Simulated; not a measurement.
Records of electronic-structure calculations.

```
TaRu (Pm-3m): phonons and vibrational spectra
1.0
     3.13941    0.00000    0.00000
     0.00000    3.13941    0.00000
     0.00000    0.00000    3.13941
Ta Ru
1 1
Direct
  0.50000 0.50000 0.50000
  0.00000 0.00000 0.00000
# method: DFT PBEsol, scalar-relativistic, plane waves, PAW; PAW set soft_1
# program: unnamed code
# settings of one run: cutoff 420 eV, 16×16×16 k-mesh, 4×4×4 q-mesh, Methfessel-Paxton occupations, smearing width 0.2 eV, PAW set soft 1
# cost: 5 runs, 6.7 min in all on 4 threads of Intel Xeon Platinum 8488C (Sapphire Rapids), shared host (the runs of this entry)
# notes: The program’s warnings: vibrations at or below zero. With no gap, or one that is small against the smearing, the frequencies hang on the k mesh and the smearing, most of all near Kohn anomalies. The phonon runs are without spin polarisation, although the cell has an odd electron count. Spin-orbit coupling is left out, which can matter for the heavy elements here. The PAW files were made for PBE and serve the other functionals too. These are harmonic frequencies at zero temperature: anharmonic shifts, linewidths and thermal expansion are left out.
# space group after relaxation (within 0.01 Å): Pm-3m
# volume per atom: 15.5 Å³
# electronic character: no gap on this mesh
# highest optical mode at the zone centre (no LO-TO term): 143 cm⁻¹
# lowest optical zone-centre mode: 143 cm⁻¹
# lowest mode on the q mesh (acoustic modes at Γ apart): -142 cm⁻¹
# highest frequency on the path or at a solved wavevector: 175 cm⁻¹
# imaginary modes on the 4×4×4 q mesh: yes
```

[Logs are printed without paths, hosts, clocks, repeated set-up lines and the standing remarks that a program may print on its own settings, such as how far it seeks lower states.]

[Hosts, paths, dates, database ids (printed as entryN), source tags and the programs' standing remarks are cut or masked in the printed files.]
